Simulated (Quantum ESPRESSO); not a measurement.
## Collinear magnetic orders of EuSe with Quantum ESPRESSO

Does EuSe prefer parallel or opposed moments, or none?

Main program and level: Quantum ESPRESSO 7.5; PBE with U = 6 eV on Eu f (atomic projectors); plane waves with SSSP 1.3 efficiency PBE potentials, no spin-orbit coupling.

This is a report of a sequence of runs, with most program output left out.

### 1. The structure

Symmetry: Fm-3m, No. 225, cubic system. The conventional cell has a = 6.191 Å, b = 6.191 Å, c = 6.191 Å, α = 90.00°, β = 90.00°, γ = 90.00°. Eu has 6 Se at 3.10 Å nearest. Se has 6 Eu at 3.10 Å nearest. Farther neighbours and most contacts between anions are not listed.

The cell comes from the Crystallography Open Database.

### 2. Run 1 (ferro +)

The signs are those of the starting moments on the seeded atoms, the atoms that are given a moment.

Input file pw.in:

```
&CONTROL
  calculation = 'scf'
  prefix = 'pwscf'
  outdir = './tmp'
  pseudo_dir = './pseudo'
  disk_io = 'nowf'
/
&SYSTEM
  ibrav = 0
  celldm(1) = 8
  nat = 2
  ntyp = 2
  ecutwfc = 50
  ecutrho = 400
  nbnd = 22
  occupations = 'smearing'
  smearing = 'fd'
  degauss = 0.00367493
  nspin = 2
  starting_magnetization(1) = 0.4118
  starting_magnetization(2) = 0
/
&ELECTRONS
  conv_thr = 4d-09
  electron_maxstep = 150
  mixing_beta = 0.3
/
ATOMIC_SPECIES
Eu    151.9640 Eu.paw.z_17.atompaw.wentzcovitch.v1.2.upf
Se     78.9710 Se_pbe_v1.uspp.F.UPF
CELL_PARAMETERS alat
   0.0000000000000    0.7312059023474    0.7312059023474
   0.7312059023474    0.0000000000000    0.7312059023474
   0.7312059023474    0.7312059023474    0.0000000000000
ATOMIC_POSITIONS crystal
Eu      0.0000000000    0.0000000000    0.0000000000
Se      0.5000000000    0.5000000000    0.5000000000
K_POINTS automatic
6 6 6 0 0 0
HUBBARD {atomic}
U Eu-4f 6.0000
```

Run with:

```
> OMP_NUM_THREADS=1 mpirun -n 4 pw.x -nk 4 -in pw.in > pw.out
```

Run time: 32 s. Hardware: 4 MPI ranks of Intel Xeon Platinum 8488C (Sapphire Rapids), shared host; peak memory 0.86 GiB; 2.1 min of CPU time.

Spin moment in the atom's sphere by atom:

| atom | spin moment in the atom's sphere (μB) |
| --- | --- |
| Eu1 | 6.89 |
| Se2 | -0.07 |

Read from the output:

| Quantity | Value |
| --- | --- |
| smearing term TS | 9.74e-5 eV |
| magnetization | 7 μB |
| absolute magnetization | 7.135 μB |
| final state | ferromagnetic |

### 3. Start 2: antiferro q=(0,0,1/2) +−

This order needs a doubled cell of 4 atoms. The wavevector q is in fractions of the reciprocal vectors of the crystal's primitive cell, as the cells of these inputs are built from it; moments change sign between cells as cos(2π q·R).

Input file pw.in:

```
&CONTROL
  calculation = 'scf'
  prefix = 'pwscf'
  outdir = './tmp'
  pseudo_dir = './pseudo'
  disk_io = 'nowf'
/
&SYSTEM
  ibrav = 0
  celldm(1) = 8
  nat = 4
  ntyp = 3
  ecutwfc = 50
  ecutrho = 400
  nbnd = 32
  occupations = 'smearing'
  smearing = 'fd'
  degauss = 0.00367493
  nspin = 2
  starting_magnetization(1) = 0.4118
  starting_magnetization(2) = -0.4118
  starting_magnetization(3) = 0
/
&ELECTRONS
  conv_thr = 8d-09
  electron_maxstep = 150
  mixing_beta = 0.3
/
ATOMIC_SPECIES
Eu1   151.9640 Eu.paw.z_17.atompaw.wentzcovitch.v1.2.upf
Eu2   151.9640 Eu.paw.z_17.atompaw.wentzcovitch.v1.2.upf
Se     78.9710 Se_pbe_v1.uspp.F.UPF
CELL_PARAMETERS alat
   0.0000000000000    0.7312059023474    0.7312059023474
   0.7312059023474    0.0000000000000    0.7312059023474
   1.4624118046948    1.4624118046948    0.0000000000000
ATOMIC_POSITIONS crystal
Eu1     0.0000000000    0.0000000000    0.0000000000
Eu2     0.0000000000    0.0000000000    0.5000000000
Se      0.5000000000    0.5000000000    0.2500000000
Se      0.5000000000    0.5000000000    0.7500000000
K_POINTS automatic
6 6 3 0 0 0
HUBBARD {atomic}
U Eu1-4f 6.0000
U Eu2-4f 6.0000
```

Run time: 98 s. Hardware: 4 MPI ranks; peak memory 1.6 GiB; 6.5 min of CPU time.

Spin moment in the atom's sphere by atom:

| atom | spin moment in the atom's sphere (μB) |
| --- | --- |
| Eu1 | 6.89 |
| Eu2 | -6.89 |
| Se3 | 0.00 |
| Se4 | 0.00 |

Read from the output:

- smearing term TS: 2.90e-6 eV
- magnetization: 0 μB
- absolute magnetization: 14.21 μB
- final state: antiferromagnetic

### 4. Run 3 (antiferro q=(0,1/2,1/2) +−)

This order needs a doubled cell of 4 atoms.

Edit pw.in of step 3 so:

```diff
@@ -34,11 +34,11 @@
    0.0000000000000    0.7312059023474    0.7312059023474
-   0.7312059023474    0.0000000000000    0.7312059023474
-   1.4624118046948    1.4624118046948    0.0000000000000
+   1.4624118046948    0.0000000000000    1.4624118046948
+   1.4624118046948    0.7312059023474    0.7312059023474
 ATOMIC_POSITIONS crystal
 Eu1     0.0000000000    0.0000000000    0.0000000000
-Eu2     0.0000000000    0.0000000000    0.5000000000
-Se      0.5000000000    0.5000000000    0.2500000000
-Se      0.5000000000    0.5000000000    0.7500000000
+Eu2     0.0000000000    0.5000000000    0.0000000000
+Se      0.5000000000    0.0000000000    0.5000000000
+Se      0.5000000000    0.5000000000    0.5000000000
 K_POINTS automatic
-6 6 3 0 0 0
+6 3 6 0 0 0
 HUBBARD {atomic}
```

Run time: 2.2 min. Hardware: 4 MPI ranks; peak memory 1.8 GiB.

Spin moment in the atom's sphere by atom:

| atom | spin moment in the atom's sphere (μB) |
| --- | --- |
| Eu1 | 6.88 |
| Eu2 | -6.88 |
| Se3 | 0.02 |
| Se4 | -0.02 |

Read from the output:

```yaml
smearing_term_ts: 6.19e-6 eV
magnetization: 0 μB
absolute_magnetization: 14.12 μB
final_state: antiferromagnetic
```

### 5. Run 4, typed as no spin polarisation

Input file pw.in:

```
&CONTROL
  calculation = 'scf'
  prefix = 'pwscf'
  outdir = './tmp'
  pseudo_dir = './pseudo'
  disk_io = 'nowf'
/
&SYSTEM
  ibrav = 0
  celldm(1) = 8
  nat = 2
  ntyp = 2
  ecutwfc = 50
  ecutrho = 400
  nbnd = 18
  occupations = 'smearing'
  smearing = 'fd'
  degauss = 0.00367493
/
&ELECTRONS
  conv_thr = 4d-09
  electron_maxstep = 150
  mixing_beta = 0.3
/
ATOMIC_SPECIES
Eu    151.9640 Eu.paw.z_17.atompaw.wentzcovitch.v1.2.upf
Se     78.9710 Se_pbe_v1.uspp.F.UPF
CELL_PARAMETERS alat
   0.0000000000000    0.7312059023474    0.7312059023474
   0.7312059023474    0.0000000000000    0.7312059023474
   0.7312059023474    0.7312059023474    0.0000000000000
ATOMIC_POSITIONS crystal
Eu      0.0000000000    0.0000000000    0.0000000000
Se      0.5000000000    0.5000000000    0.5000000000
K_POINTS automatic
6 6 6 0 0 0
HUBBARD {atomic}
U Eu-4f 6.0000
```

It took 39 s on 4 MPI ranks; peak memory 0.82 GiB.

This step gave:

| Item | Value |
| --- | --- |
| smearing term TS | 0.03781 eV |
| final state | non-magnetic (no spin polarisation) |

### 6. Energies of the orders

An order is kept where moments of 0.15 μB or more survive with the typed signs; meshes match where a doubled cell samples the same k points as the first cell.

Orders:

| start | final state | typed order kept | energy over the lowest (meV a seeded atom) | largest site moment (μB) | net moment (μB a cell of the first run) | mesh matched | CPU time (s) |
| --- | --- | --- | --- | --- | --- | --- | --- |
| ferro + | ferromagnetic | yes | 0 | 6.885 | 7 | yes | 127.1 |
| antiferro q=(0,0,1/2) +- | antiferromagnetic | yes | 2.963 | 6.889 | 0 | yes | 390.6 |
| antiferro q=(0,1/2,1/2) +- | antiferromagnetic | yes | 6.363 | 6.88 | 0 | yes | 529.7 |
| no spin polarisation | non-magnetic | - | 8546 | 0 | 0 | yes | 156.2 |

### 7. Couplings from the energies

E = −Σ J e·e over ordered pairs of unit vectors, so each pair counts twice. As many shells are taken as there are differences of energy, so the couplings are solved for and no residual tests the model; further shells are folded in, and shells whose pairs keep their relative signs in all orders cancel and are not probed. Couplings from the energies:

| pair | distance (Å) | neighbours an atom | J (meV) |
| --- | --- | --- | --- |
| Eu-Eu | 4.378 | 12 | 0.3977 |
| Eu-Eu | 6.191 | 6 | -0.1508 |

### 8. Occupations of the corrected shells in the lowest state

Occupations of the Hubbard shells:

| block | type | shell | spin | electrons | occupation numbers |
| --- | --- | --- | --- | --- | --- |
| 1 | Eu | 4f | up | 6.94 | 0.990 0.990 0.990 0.993 0.993 0.993 0.993 |
| 1 | Eu | 4f | down | 0.0119 | 0.000 0.001 0.001 0.001 0.003 0.003 0.003 |

### 9. Summary of results

* lowest state found: ferromagnetic (from ferro +)
* largest site moment: 6.89 μB
* next state with moments: antiferromagnetic, 2.96 meV a seeded atom higher
* state without moments (under the same U): 8546 meV a seeded atom higher
* J of the weightiest shell (Eu-Eu, 4.38 Å; E = −Σ J e·e, ordered pairs): 0.398 meV

In words: The two lowest states lie so close that the mesh, the smearing, the functional or spin–orbit coupling could swap them. Under a U the spinless run pays the Hubbard penalty of a partly filled shell, so its energy overstates what forming the moments gains. The largest moment changes by 0.13 % between the kept orders, as for well localised moments. This is the lowest of 4 collinear or spinless starts, no proof of the ground state. The 4f shell is half filled, so the spin-only picture is fair.

[Logs and program files are shortened in this print: banners, set-up blocks, solver, clock and traceback lines can be left out without a mark of their own.]

[Logs are printed without paths, hosts, clocks, repeated set-up lines and the standing remarks that a program may print on its own settings, such as how far it seeks lower states.]

[Hosts, paths, dates, database ids (printed as entryN), source tags and the programs' standing remarks are cut or masked in the printed files.]

[Where a cell is said to come from a database of computed structures, the database is the Materials Project.]
